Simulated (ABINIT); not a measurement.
# Quasiparticle gap of PbS (R3m) in ABINIT, part 3 of 3

Aim: the G0W0 gap of PbS (R3m) on LDA, step by step.

ABINIT 10.8.3; LDA and many-body steps on it, plane waves. Known limits of the many-body steps: not at the basis limit; model gap, bands may invert with spin-orbit coupling; mesh may overstate the screening; no spin-orbit coupling; coarse k mesh.

So far. Step 3 (Bands along the symmetry lines): The gap is 0.328 eV, as in the run before at this level. Step 4 (Empty states on the mesh, 4×4×4 mesh, 58 bands): On this mesh the gap is 0.328 eV.

## 5. Screening, 4×4×4 mesh, 54 bands, screening to 108.8 eV

The RPA dielectric matrix is built and inverted for each q.

This step: RPA screening on LDA, plane waves, norm-conserving pseudopotentials.

Contents of run.abi:

```
acell 3*1.0 Angstrom
rprim 
  2.112661705785 1.219745804520 3.451916251808
  -2.112661705785 1.219745804520 3.451916251808
  0.000000000000 -2.439491609106 3.451916251784
ntypat 2
znucl 82 16
natom 2
typat 1 2
xred 
  0.980565780000 0.980565780000 0.980565780000
  0.475035550000 0.475035550000 0.475035550000
pp_dirpath "pseudos"
pseudos "Pb.upf, S.upf"
ecut 32
ngkpt 4 4 4
nshiftk 1
shiftk 0 0 0
kptopt 1
chksymbreak 0
istwfk *1
occopt 1
irdwfk 1
optdriver 3
nband 54
ecuteps 4
inclvkb 2
awtr 1
symchi 1
indata_prefix "in"
outdata_prefix "out"
tmpdata_prefix "tmp"
```

The run is started by

```console
$ OMP_NUM_THREADS=1 mpirun -n 8 abinit run.abi > log
```

Numbers of over 12 decimals in the logs are rounded to 6 here.

Log:

```text
.Version 10.8.3 of ABINIT. v10.8.2 released Aug 2026.

 Symmetries : space group R3 m (#160); Bravais hR (rhombohedral)
[... echo of the input left out ...]
== DATASET  1 ==================================================================
-   mpi_nproc: 8, omp_nthreads: 1 (-1 if OMP is not activated)

--- !DatasetInfo
iteration_state: {dtset: 1, }
dimensions: {natom: 2, nkpt: 13, mband: 54, nsppol: 1, nspinor: 1, nspden: 1, mpw: 3138, }
cutoff_energies: {ecut:  32.0, pawecutdg:  -1.0, }
electrons: {nelect:   2.80000000E+01, charge:   0.00000000E+00, occopt:   1.00000000E+00, tsmear:   1.00000000E-02, }

 SCREENING: Calculation of the susceptibility and dielectric matrices

 Based on a program developped by R.W. Godby, V. Olevano, G. Onida, and L. Reining.
 Incorporated in ABINIT by V. Olevano, G.-M. Rignanese, and M. Torrent.
.Using double precision arithmetic ; gwpc =  8

[... cell and pseudopotentials left out ...]
--------------------------------------------------------------------------------

 ==== K-mesh for the wavefunctions ====
 Number of points in the irreducible wedge :    13
[... list of points left out ...]
 Together with  6 symmetry operations and time-reversal symmetry
 yields    64 points in the full Brillouin Zone.

 ==== Q-mesh for the screening function ====
 Number of points in the irreducible wedge :    13
[... list of points left out ...]
 Together with  6 symmetry operations and time-reversal symmetry
 yields    64 points in the full Brillouin Zone.

 setmesh: FFT mesh size selected  =    27x   27x   27
          total number of points  =        19683

 vcoul_init : cutoff-mode = AUXILIARY_FUNCTION
 q-points for optical limit:   1
     1)      0.000010    0.000020    0.000030

- screening: taking advantage of time-reversal symmetry
- Maximum band index for partially occupied states nbvw = 14
- Remaining bands to be divided among processors   nbcw = 40
- Number of bands treated by each node ~5

 Number of electrons calculated from density =   28.0000; Expected =   28.0000
 average of density, n =  0.077741
 r_s =    1.4535
 omega_plasma =   26.8956 [eV]

 calculating chi0 at frequencies [eV] :
  1    0.000000E+00    0.000000E+00
  2    0.000000E+00    2.689558E+01

--------------------------------------------------------------------------------
  q-point number  1        q = ( 0.000000, 0.000000, 0.000000) [r.l.u.]
--------------------------------------------------------------------------------
[... chi0 elements left out ...]
 For q-point:  0.000010 0.000020 0.000030
  dielectric constant =  71.0861
  dielectric constant without local fields =  77.5682

  Average fulfillment of the sum rule on Im[epsilon] for q-point    1 :     48.29  [%]
[... wings left out ...]
  q-point number  2        q = ( 0.250000, 0.000000, 0.000000) [r.l.u.]
--------------------------------------------------------------------------------
[... chi0 elements left out ...]
  Average fulfillment of the sum rule on Im[epsilon] for q-point    2 :     67.66  [%]

 [... 11 further q-points ...]
```

Run time: 28 s. Hardware: 8 MPI ranks of Arm Neoverse N1, shared host; peak memory 1.3 GiB.

This step gave:

| Item | Value |
| --- | --- |
| ε∞ with local fields, on this mesh, along the program's q direction | 71.09 |
| the same without local fields | 77.57 |
| plasma frequency | 26.90 eV |
| plane waves in the screening matrix | 137 |

Local fields lower ε∞ by 8 %. On a Γ-centred mesh this coarse the value itself is usually too large, while a short band sum pulls it down.

## 6. Self-energy, 4×4×4 mesh, 54 bands, screening to 108.8 eV

The self-energy is evaluated for the states that the input lists, and the levels follow from it, in one-shot runs by the linearised quasiparticle equation.

This step: G0W0 on LDA, plane waves, norm-conserving pseudopotentials.

run.abi, as its differences from that of step 5:

```diff
@@ -23,8 +23,17 @@
 irdwfk 1
-optdriver 3
+optdriver 4
 nband 54
+gwcalctyp 0
+ecutsigx 32
+symsigma 1
+nkptgw 2
+kptgw 
+  0.5000000000 0.0000000000 0.0000000000
+  0.0000000000 0.0000000000 0.0000000000
+bdgw 
+  13 16
+  12 17
 ecuteps 4
-inclvkb 2
-awtr 1
-symchi 1
+irdscr 1
+ppmodel 1
 indata_prefix "in"
```

Log:

```text
.Version 10.8.3 of ABINIT. v10.8.2 released Aug 2026.

 Symmetries : space group R3 m (#160); Bravais hR (rhombohedral)
[... echo of the input left out ...]
== DATASET  1 ==================================================================
-   mpi_nproc: 8, omp_nthreads: 1 (-1 if OMP is not activated)

--- !DatasetInfo
iteration_state: {dtset: 1, }
dimensions: {natom: 2, nkpt: 13, mband: 54, nsppol: 1, nspinor: 1, nspden: 1, mpw: 3138, }
cutoff_energies: {ecut:  32.0, pawecutdg:  -1.0, }
electrons: {nelect:   2.80000000E+01, charge:   0.00000000E+00, occopt:   1.00000000E+00, tsmear:   1.00000000E-02, }

 SIGMA: Calculation of the GW corrections

 Based on a program developped by R.W. Godby, V. Olevano, G. Onida, and L. Reining.
 Incorporated in ABINIT by V. Olevano, G.-M. Rignanese, and M. Torrent.
.Using double precision arithmetic ; gwpc =  8

[... cell and pseudopotentials left out ...]
--------------------------------------------------------------------------------

 ==== K-mesh for the wavefunctions ====
 Number of points in the irreducible wedge :    13
[... list of points left out ...]
 Together with  6 symmetry operations and time-reversal symmetry
 yields    64 points in the full Brillouin Zone.

 ==== Q-mesh for screening function ====
 Number of points in the irreducible wedge :    13
[... list of points left out ...]
 Together with  6 symmetry operations and time-reversal symmetry
 yields    64 points in the full Brillouin Zone.

 vcoul_init : cutoff-mode = AUXILIARY_FUNCTION
 q-points for optical limit:   1
     1)      0.000010    0.000020    0.000030
 setmesh: FFT mesh size selected  =    45x   45x   45
          total number of points  =        91125

 Number of electrons calculated from density =   28.0000; Expected =   28.0000
 average of density, n =  0.077741
 r_s =    1.4535
 omega_plasma =   26.8956 [eV]

 === KS Band Gaps ===
  >>>> For spin  1
   Minimum direct gap =   0.3282 [eV], located at k-point      :   0.5000  0.0000  0.0000
   Fundamental gap    =   0.3282 [eV], Top of valence bands at :   0.5000  0.0000  0.0000
                                       Bottom of conduction at :   0.5000  0.0000  0.0000
 SIGMA fundamental parameters:
 PLASMON POLE MODEL  1
 number of plane-waves for SigmaX                 3119
 number of plane-waves for SigmaC and W            137
 number of plane-waves for wavefunctions          3119
 number of bands                                    54
 number of independent spin polarizations            1
 number of spinorial components                      1
 number of k-points in IBZ                          13
 number of q-points in IBZ                          13
 number of symmetry operations                       6
 number of k-points in BZ                           64
 number of q-points in BZ                           64
 number of frequencies for dSigma/dE                 9
 frequency step for dSigma/dE [eV]                0.25
 number of omega for Sigma on real axis              0
 max omega for Sigma on real axis  [eV]           0.00
 zcut for avoiding poles [eV]                     0.10

 EPSILON^-1 parameters (SCR file):
 dimension of the eps^-1 matrix on file            137
 dimension of the eps^-1 matrix used               137
 number of plane-waves for wavefunctions          3119
 number of bands                                    54
 number of q-points in IBZ                          13
 number of frequencies                               2
 number of real frequencies                          1
 number of imag frequencies                          1

 matrix elements of self-energy operator (all in [eV])

 Perturbative Calculation

--- !SelfEnergy_ee
iteration_state: {dtset: 1, }
kpoint     : [   0.500,    0.000,    0.000, ]
spin       : 1
KS_gap     :    0.328
QP_gap     :    0.637
Delta_QP_KS:    0.309
data: !SigmaeeData |
     Band     E0 <VxcDFT>   SigX SigC(E0)      Z dSigC/dE  Sig(E)    E-E0       E
       13   4.829 -12.887 -15.724   2.596   0.766  -0.306 -13.072  -0.185   4.644
       14   6.439 -13.791 -15.041   1.426   0.782  -0.278 -13.653   0.138   6.577
       15   6.767 -10.406  -6.767  -3.084   0.805  -0.242  -9.959   0.447   7.214
       16   8.376 -11.315  -7.216  -3.237   0.806  -0.240 -10.620   0.695   9.072

--- !SelfEnergy_ee
iteration_state: {dtset: 1, }
kpoint     : [   0.000,    0.000,    0.000, ]
spin       : 1
KS_gap     :    7.008
QP_gap     :    8.035
Delta_QP_KS:    1.028
data: !SigmaeeData |
     Band     E0 <VxcDFT>   SigX SigC(E0)      Z dSigC/dE  Sig(E)    E-E0       E
       12   4.444 -12.574 -15.513   2.740   0.763  -0.311 -12.725  -0.151   4.292
       13   4.444 -12.574 -15.513   2.740   0.763  -0.311 -12.725  -0.151   4.292
       14   4.447 -12.567 -15.502   2.737   0.763  -0.311 -12.718  -0.151   4.296
       15  11.455 -12.341  -7.023  -4.204   0.787  -0.271 -11.465   0.877  12.331
       16  11.479 -12.365  -7.031  -4.213   0.786  -0.273 -11.484   0.880  12.359
       17  11.479 -12.365  -7.031  -4.213   0.786  -0.273 -11.484   0.880  12.359

== END DATASET(S) ==============================================================
================================================================================

 -outvars: echo values of variables after computation  --------
           etotal      0.0000000000E+00
            nband          54
             nkpt          13
          spgroup         160
 [... the other variables as echoed above ...]

 Calculation completed.
```

It took 7.1 s on 8 MPI ranks; peak memory 0.95 GiB.

This step gave:

```yaml
g0w0_gap_on_the_points_computed: 0.6370 eV
starting_gap_on_the_mesh: 0.3282 eV
k_of_the_valence_top: 0.5, 0, 0
k_of_the_conduction_bottom: 0.5, 0, 0
z_at_the_valence_top: 0.782
z_at_the_conduction_bottom: 0.805
least_direct_g0w0_gap_on_the_computed_points: 0.6370 eV
```

The gap on the mesh goes from 0.33 eV to 0.64 eV, a correction of +0.31 eV.

Limits: finite bands, cutoff and mesh; model gap, bands may invert with spin-orbit coupling; no spin-orbit coupling; coarse k mesh. v1 is the top filled band, c1 the lowest empty one. The levels before and after the correction (eV, zero at the valence-band top of each column):

```tsv
	conduction bottom	valence top
Kohn-Sham	0.33	0.00
G0W0	0.64	0.00
```

```tsv
	level	energy (eV)
Kohn-Sham	(0.5 0 0) v2	-1.610
Kohn-Sham	(0.5 0 0) v1	0.000
Kohn-Sham	(0.5 0 0) c1	0.328
Kohn-Sham	(0.5 0 0) c2	1.938
G0W0	(0.5 0 0) v2	-1.933
G0W0	(0.5 0 0) v1	0.000
G0W0	(0.5 0 0) c1	0.637
G0W0	(0.5 0 0) c2	2.495
```

## 7. Where the time went

Times are wall times on 8 MPI ranks of Arm Neoverse N1, shared host, good to a factor of about two.

```tsv
step	time	share	memory (GiB)
ground state	21 s	21 %	0.61
bands along the symmetry lines	26 s	25 %	0.55
empty states on the mesh	19 s	19 %	0.53
screening	28 s	28 %	1.3
self-energy	7.1 s	7 %	0.95
```

## 8. What came out

| Property | Result |
| --- | --- |
| LDA gap | 0.33 eV, direct |
| G0W0 gap on the mesh | 0.64 eV |
| GW settings | 4×4×4 mesh, 54 bands, screening to 108.8 eV, Godby-Needs plasmon pole |
| known limits | not at the basis limit; model gap, bands may invert with spin-orbit coupling; mesh may overstate the screening; no spin-orbit coupling; coarse k mesh |

In words: G0W0 moves the gap on the mesh from 0.33 eV to 0.64 eV (+0.31 eV), with Z of 0.78 and 0.81 at the edges. Local fields lower the RPA ε∞ on this mesh from 77.57 to 71.09; a Γ-centred mesh this coarse tends to raise both, most where the direct gap is narrow, while a short band sum lowers them. Only 2 of the mesh's irreducible points were corrected, so a valley elsewhere could overtake. Bands and cutoff are finite, so the gap is not at the basis limit. The miss can reach some tenths of an eV and take either sign; the mesh is an error of its own. In the G0W0 run levels were corrected at 2 k points alone, so a gap called «on the mesh» is the least over those, and an edge elsewhere would be missed. The 4×4×4 mesh is coarse for this cell, which bears on the long-range parts of exchange and screening. Where an edge is built on 6p states of lead, bismuth or thallium, scalar-relativistic gaps usually stand too wide, by a few tenths to over one eV. With atoms this heavy and so narrow a gap, spin-orbit coupling can invert the bands. These scalar-relativistic gaps are then model values, not to be set against experiment, and a spin-orbit change taken from DFT can't simply be added. The RPA ε∞ on this mesh reaches over 25; with a narrow direct gap a coarse mesh can overstate it, and the correction is then too small.

[Paths, hosts, dates, memory and timing lines, banners, echoed tables and standing remarks are left out of the program output.]

[Logs are printed without paths, hosts, clocks, repeated set-up lines and the standing remarks that a program may print on its own settings, such as how far it seeks lower states.]

[Runs of the session that timed out or met a known fault of the program may be left out.]

[Hosts, paths, dates, database ids (printed as entryN), source tags and the programs' standing remarks are cut or masked in the printed files.]

[G0W0 gaps are taken among the corrected bands and points alone; a level outside them can change the order at an edge.]

[Where the unnamed code stands beside ABINIT at settings called matched, ABINIT's density can come from a denser mesh and the files from another edition; pairs whose starting gaps differed by over 0.03 eV were left out, so agreement reads better than it is.]
